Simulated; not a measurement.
**MoSe2 (model structure): second-harmonic generation and kin**

How strongly does MoSe2 (model structure) double the frequency of light? The cell was made here by substitution or stacking, whether or not such a phase is known.

Calculated with an electronic-structure code; DFT, PBE, plane-wave PAW, default files, scalar-relativistic, independent-particle optical response without local fields.

## 1. The starting structure

The cell holds 3 atoms: 1 Mo and 2 Se. Its edges and angles: a = 3.394 Å, b = 3.394 Å, c = 30.419 Å, α = 90.0°, β = 90.0°, γ = 60.0°. All S replaced by Se in a single layer of MoS2. Vacuum lies along c. The height across the vacuum is the one that the program set for its solve, not the one typed.

## 2. Relaxation

Spectra hang on bond lengths, so the cell is first brought to its minimum.

This step: DFT, PBE, plane-wave PAW, default files, scalar-relativistic, relaxation.

Input file input.yaml:

```yaml
crystal:
  lattice:
    - [3.3943956, 0.0, 0.0]
    - [1.6971978, 2.93963283, 0.0]
    - [0.0, 0.0, 19.08115]
  atoms:
    - { symbol: Mo, position: [0.66666667, 0.66666667, 0.5001731] }
    - { symbol: Se, position: [0.0, 0.0, 0.41327313] }
    - { symbol: Se, position: [0.0, 0.0, 0.58672687] }
  periodic: [true, true, false]
kpoints:
  mp_grid: { grid: [9, 9, 1] }
scf:
  occupations: { method: fermi_dirac, width: 0.05 }
hamiltonian:
  xc: pbe
  pseudopotentials: { kind: paw }
output:
  forces: true
  stress: true
relax:
  f_tol: 0.02
  max_steps: 50
  cell: {}
```

Started as:

```
$ dft run input.yaml --threads 4 --pin off --max-ram 8192MiB --backend cpu --events-out ev --progress --plain --runs-dir out
```

Numbers of over 12 decimals in the logs are rounded to 6 here.

Log:

```text
[...]
cell:  # Å, volume = 290.3471 Å³
    - [3.319848, 0, 0]
    - [1.659924, 2.875073, 0]
    - [0, 0, 30.419393662002]
  atoms:
    - { symbol: Mo, position: [0.666667, 0.666667, 0.313671] }
    - { symbol: Se, position: [-5.659360386251371e-19, 3.7007434016308455e-17, 0.258807] }
    - { symbol: Se, position: [6.616012501899331e-19, 3.700743401630845e-17, 0.368534] }
[key lines of the parts left out:]
SCF converged after 8 iterations
Free energy (F): -15896.226668 eV
Fermi energy:    -4.596164 eV
P = ½ c Tr σ = 0.0008 N/m
```

It took 13 s on 4 threads of Arm Neoverse V2, shared host; peak memory 0.56 GiB.

With the open boundary the program solves in a cell lengthened to 30.4 Å along the normal; volumes below are of that cell.

Step by step:

| step | energy less that of the first step (eV) | largest force component (eV/Å) | volume (Å³) |
| --- | --- | --- | --- |
| 1 | 0.0000 | 0.2094 | 303.53 |
| 2 | -0.0373 | 0.0902 | 286.54 |
| 3 | -0.0406 | 0.0887 | 290.75 |
| 4 | -0.0409 | 0.0237 | 290.50 |
| 5 | -0.0409 | 0.0003 | 290.35 |
| 6* | -0.0406 | 0.0003 | 290.35 |

Relaxation steps marked * repeat the geometry before them on a plane-wave basis chosen anew for their cell, so energy and pressure can jump there.

Forces are held to the 6 operations that the run works with; a distortion that breaks them can't arise in this run.

| cell as run | before | after | change |
| --- | --- | --- | --- |
| a (Å) | 3.394 | 3.320 | -2.2 % |
| b (Å) | 3.394 | 3.320 | -2.2 % |

The atoms that moved most (Å, along periodic axes as changes of fractional coordinates times the final cell, across vacuum about the mean position):

| atom | dx | dy | dz | length |
| --- | --- | --- | --- | --- |
| Se3 | 0.000 | 0.000 | 0.015 | 0.015 |
| Se2 | 0.000 | 0.000 | -0.013 | 0.013 |

The relaxed structure:

```
Mo Se
1.0
     3.31985    0.00000    0.00000
     1.65992    2.87507    0.00000
     0.00000    0.00000   30.41939
Mo Se
1 2
Cartesian
  3.3198 1.9167 9.5417
  0.0000 0.0000 7.8727
  0.0000 0.0000 11.2106
```

The relaxation ends with a largest force component of 3.2e-4 eV/Å.

## 3. Ground state and bands

First the ground state: is it a metal or has it a gap?

This step: DFT, PBE, plane-wave PAW, default files, scalar-relativistic, ground state.

Input file input.yaml:

```yaml
crystal:
  lattice:
    - [3.3198478681, 0.0, 0.0]
    - [1.659923934, 2.8750725904, 0.0]
    - [0.0, 0.0, 18.34]
  atoms:
    - { symbol: Mo, position: [0.6666666667, 0.6666666667, 0.5000006792] }
    - { symbol: Se, position: [0.0, 0.0, 0.4090009577] }
    - { symbol: Se, position: [0.0, 0.0, 0.5909990423] }
kpoints:
  mp_grid: { grid: [9, 9, 1] }
  band_path:
    path:
      - [0.0, 0.0, 0.0]
      - [0.0, -0.5, 0.0]
      - [0.33333333, -0.33333333, 0.0]
      - [0.0, 0.0, 0.0]
    npoints: 20
scf:
  occupations: { method: fermi_dirac, width: 0.05 }
  n_extra_bands: 7
hamiltonian:
  xc: pbe
  pseudopotentials: { kind: paw }
output:
  forces: true
  stress: true
  populations: true
  write_bands: true
```

Log:

```text
[...]
Crystal: 3 atoms, lattice volume = 175.052 Å³
Basis set: ecut = 420 eV, 3457 PW (Γ), exchange–correlation on 48×48×250 points (8 copies of the dense FFT grid, shifted against one another)
Bands: 30, of which v1, the nominal top of the filled ones, is band 23 counted from 1 (22 counted from 0)
[...]
k-points: 12 of 81 (time reversal used)
[...]
SCF 1 converged in 7 iterations: F = -15896.226667 eV  dr2 = 2.17e-8
[...]
SCF converged after 7 iterations
Free energy (F): -15896.226667 eV
[...]
Fermi energy:    1.412571 eV
[...]
```

The job ended after 5 s (4 threads; peak memory 0.53 GiB).

Numbers from this step:

* free energy: -15896.2267 eV
* Fermi energy: 1.413 eV
* gap by band count: 1.449 eV
* electrons: 46
* symmetry operations: 12
* gap on the path: 1.449 eV
* least direct gap on the path: 1.449 eV

There is a gap, 1.45 eV on the path.

## 4. Spectrum

With the density converged, the vertical transitions are summed over the zone.

This step: DFT, PBE, plane-wave PAW, default files, scalar-relativistic, independent-particle optical response without local fields.

input.yaml, the sections that differ from step 3:

```yaml
kpoints:
  mp_grid: { grid: [9, 9, 1] }
scf:
  occupations: { method: fixed }
output:
  optics:
    e_range: [0, 10]
    de: 0.05
    sigma: 0.05
    nscf_kmesh: { grid: [18, 18, 1] }
    bands: { spectra_wanted_up_to: 10 }
# crystal, hamiltonian: as in step 3
```

Log:

```text
Warning: the atoms were moved onto the symmetric positions of the space group found under crystal.symmetry.tolerance 1.0e-5 (fractional; no operation is sought that the atoms, as they stand in a round, miss by more than twice it, and no atom is moved by as much as it), and the run uses the moved positions. Before a round's move an operation carried an atom to 1.66e-5 Å from where it should land, the largest such dist [...]
[...]
Crystal: 3 atoms, lattice volume = 175.052 Å³
Basis set: ecut = 420 eV, 3457 PW (Γ)
Bands: 28, of which v1, the nominal top of the filled ones, is band 23 counted from 1 (22 counted from 0)
Symmetry: 12 space group operations
[...]
k-points: 12 of 81 (time reversal used)
[...]
SCF iter   1: F=—  HF=-15896.219877 eV  |F-HF|=—  |Δ(HF+E_count)|=         —  Δρ=2.88e-3  dr2=5.01e-3  ethr=1.77e-3  ⟨swp⟩=5.1  Hψ=1268  notcnv=0  defer=28
[...]
SCF iter  10: F=-15896.226686 eV  HF=-15896.226686 eV  |F-HF|=5.46e-12  |Δ(HF+E_count)|=  3.64e-11  Δρ=2.22e-8  dr2=1.17e-12  ethr=1.00e-12  ⟨swp⟩=11.7  Hψ=1367  notcnv=0
SCF 1 converged in 10 iterations: F = -15896.226686 eV  dr2 = 1.17e-12
[...]
NSCF: frozen V_eff on 37 k-points
[...]
output.optics: what the bands over the 45 summed would add to eps1, eps2 and the energy-loss function is held between a lower and an upper bound (10 Lanczos steps). eps1, eps2 and their loss function (loss_summed_bands) are given on every row as the summed bands alone make them. Along an axis, on a row where the two bounds hold the loss function to about 1 % of the greater of itself and 0.5 % of |1/eps|, its cell (loss_completed) is given, with the completed eps1 and eps2 that it is formed of (a cell that is left empty reads nan in the table and null in the record). The two bounds hold it so along every axis on all 201 rows up to 10.000 eV. [rest of the remark cut]
SCF converged after 10 iterations
Free energy (F): -15896.226686 eV
[...]
Internal energy: -15896.226686 eV  (E = F + TS)
E sigma→0 (E₀):  -15896.226686 eV
Fermi energy:    0.689273 eV
[...]
--- Band table (eV; the first three rows and the last of 12) ---
  k-point 0: bands = [... 19 lower, -1.1295, -0.4640, -0.4640, 0.4371, 3.5156, 3.5156, 3.7497, 3.7497, ... 1 higher]
  k-point 1: bands = [... 19 lower, -1.2747, -0.7236, -0.2749, 0.3729, 3.1205, 3.1221, 3.5100, 3.7546, ... 1 higher]
  k-point 2: bands = [... 19 lower, -1.2598, -0.8457, -0.5239, 0.0298, 2.5444, 3.0284, 3.0841, 4.2005, ... 1 higher]
  k-point 11: bands = [... 19 lower, -2.6945, -2.2211, -1.4165, 0.6893, 2.1379, 3.2738, 3.7310, 5.0143, ... 1 higher]
```

The job ended after 32 s (4 threads; peak memory 1.1 GiB; 2 min of CPU time).

Reading the cycles: dr2 is the Hartree energy of the density residual (eV), the measure of convergence; HF is the Harris–Foulkes estimate of the energy, which meets the free energy F at convergence.

Numbers from this step:

```
static polarisability along x                         : 8.470 Å
onset (0.5 % absorbance, or the direct gap if higher) : 1.449 eV
strongest absorbance peak                             : 2.367 eV
peak absorbance                                       : 25.63 %
least direct gap on the mesh                          : 1.449 eV
bands summed                                          : 45
spectra valid up to                                   : 13.18 eV
program's estimate of the k-sum error in Im epsilon   : 0.16 %
electrons in the f-sum                                : 20.31
```

The absorbance of the free sheet, E ∥ x or y has structure finer than the step of the table below, so its rows give means over 0.5 eV, whole bins alone (the curve runs from 0 to 10 eV). Peaks (eV: height): 2.35: 25.2, 3.00: 24.2, 3.90: 23.0, 4.65: 18.2, 5.85: 19.0, 8.00: 9.06, 9.75: 18.2.

Table of absorbance of the free sheet, E ∥ x or y by photon energy; means over each step:

photon energy (eV), absorbance of the free sheet, E ∥ x or y (%) and a bar:
```
      1.0        0.0 
      1.5        2.8 #####
      2.0        6.3 ##########
      2.5       17.9 ##############################
      3.0       17.8 #############################
      3.5       15.9 ##########################
      4.0       18.2 ##############################
      4.5       15.4 #########################
      5.0       13.6 ######################
      5.5       15.7 ##########################
      6.0       13.4 ######################
      6.5        7.0 ############
      7.0        7.5 ############
      7.5        4.1 #######
      8.0        7.7 #############
      8.5        6.8 ###########
      9.0        8.7 ##############
      9.5       15.0 #########################
```

## 5. Second-order susceptibility

The static χ(2) follows from first-order wave functions by the 2n+1 theorem, local fields included.

This step: DFT, PBE, plane-wave PAW, default files, scalar-relativistic, static second-order response by perturbation theory.

input.yaml, the sections that differ from step 4:

```yaml
crystal:
  lattice:
    - [3.3198478681, 0.0, 0.0]
    - [1.659923934, 2.8750725904, 0.0]
    - [0.0, 0.0, 18.34]
  atoms:
    - { symbol: Mo, position: [0.6666666667, 0.6666666667, 0.5000006792] }
    - { symbol: Se, position: [0.0, 0.0, 0.4090009577] }
    - { symbol: Se, position: [0.0, 0.0, 0.5909990423] }
  periodic: [true, true, false]
dielectric:
  raman: true
# kpoints, scf, hamiltonian: as in step 4
# output: removed
```

Log:

```text
[...]
Crystal: 3 atoms, lattice volume = 290.884 Å³
Basis set: ecut = 420 eV, 5777 PW (Γ), exchange–correlation on 48×48×432 points (8 copies of the dense FFT grid, shifted against one another)
Bands: 28, of which v1, the nominal top of the filled ones, is band 23 counted from 1 (22 counted from 0)
[...]
k-points: 25 of 81 (irreducible under 2 space group operations, time reversal used)
[...]
SCF 1 converged in 9 iterations: F = -15896.226667 eV  dr2 = 2.24e-11
[...]
DFPT response loops at Γ: preconditioner auto → none (the input reference at scf.mixing.eps_inf says where Resta's filter doesn't serve); β = 0.50; Broyden in place of MSR1
[...]
Bands: 24, of which v1, the nominal top of the filled ones, is band 23 counted from 1 (22 counted from 0)
k-points: 171
[...]
SCF 1 converged in 7 iterations: F = -15896.213211 eV  dr2 = 2.13e-12
[...]
SCF converged after 9 iterations
Free energy (F): -15896.226667 eV
[...]
Fermi energy:    -5.319608 eV
[...]
ε∞ (high-frequency dielectric tensor):
[...]
α∞ (the layer's polarisability for a field applied outside it; Å, Gaussian; ε∞ is over the cell's 30.476 Å):
[...]
solved inside a basis spanned on kpoints, on 18×18×2 k-points transformed towards the longest dipole: ε∞ is read to err by 1.3e-2, Z* by 1.8e-2 e (field_mesh: kpoints solves on kpoints); Z* is corrected for what the basis lacks
[...]
```

The job ended after 20 min (4 threads; peak memory 3.2 GiB).

This step gave:

| Item | Value |
| --- | --- |
| largest chi(2) component at low energy | 19.16 nm pm/V |

Static second-order susceptibility; symmetry ties some of these components together, cell value times cell height. Chi2, by row:

| component | χ(2) (nm·pm/V) |
| --- | --- |
| xxy | 19.16 |
| yyy | -19.16 |

## 6. What came out

| Property | Result |
| --- | --- |
| gap on the path | 1.45 eV |
| least direct gap on the path | 1.45 eV |
| static polarisability along x | 8.47 Å |
| onset (0.5 % absorbance, or the direct gap if higher) | 1.45 eV |
| strongest absorbance peak | 2.37 eV |
| peak absorbance | 25.6 % |
| largest chi(2) component at low energy (second-order susceptibility) | 19.2 nm pm/V |

What this shows: The largest component at low energy is 19.2 nm pm/V. In the base spectrum excitons and phonon-assisted transitions are missing, and so are local fields; PBE gaps are as a rule too small, which pulls the onset down and the polarisability up. In the base run ε includes the program's bounded estimate of what the bands above those summed add. In the base run the cell is 18.3 Å high, and the in-plane polarisability is (ε − 1) times that height over 4π; a run in another cell uses its own height.

[Logs are printed without paths, hosts, clocks, repeated set-up lines and the standing remarks that a program may print on its own settings, such as how far it seeks lower states.]

[Hosts, paths, dates, database ids (printed as entryN), source tags and the programs' standing remarks are cut or masked in the printed files.]
